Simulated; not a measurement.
Records of electronic-structure calculations.

## Lattice dynamics of LiAg (Pm-3m)

It takes space group Pm-3m (No. 221, cubic). Conventional cell: a = 3.110 Å, b = 3.110 Å, c = 3.110 Å, α = 90.00°, β = 90.00°, γ = 90.00°. Li has 8 Ag at 2.69 Å nearest. Nearest to Ag lie 8 Li at 2.69 Å. Farther neighbours are not listed.

| Quantity | Value |
| --- | --- |
| method | DFT PBEsol, scalar-relativistic, plane waves, PAW; PAW set soft_1 |
| program | unnamed code |
| settings of one run | cutoff 420 eV, 16×16×16 k-mesh, 4×4×4 q-mesh, Methfessel-Paxton occupations, smearing width 0.2 eV, PAW set soft 1 |
| cost | 4 runs, 7 min in all on 4 threads of Arm Neoverse V1, shared host (the runs of this entry) |
| notes | The program’s warnings: eigensolver not converged and vibrations at or below zero. With no gap, or one that is small against the smearing, the frequencies hang on the k mesh and the smearing, most of all near Kohn anomalies. The PAW files were made for PBE and serve the other functionals too. A phonon run warned that its eigensolver left some bands unconverged in a pass. These are harmonic frequencies at zero temperature: anharmonic shifts, linewidths and thermal expansion are left out. |
| space group after relaxation (within 0.01 Å) | Pm-3m |
| volume per atom | 15.0 Å³ |
| electronic character | no gap on this mesh |
| highest optical mode at the zone centre (no LO-TO term) | 338 cm⁻¹ |
| lowest optical zone-centre mode | 338 cm⁻¹ |
| lowest mode on the q mesh (acoustic modes at Γ apart) | 22.4 cm⁻¹ |
| highest frequency on the path or at a solved wavevector | 388 cm⁻¹ |
| imaginary modes on the 4×4×4 q mesh | none |

No mode is imaginary at the 10 irreducible wavevectors solved, but between them the interpolated path dips to 8.7i cm⁻¹, so stability is not settled. The optical modes at Γ form one degenerate level at 338 cm⁻¹.

[Hosts, paths, dates, database ids (printed as entryN), source tags and the programs' standing remarks are cut or masked in the printed files.]
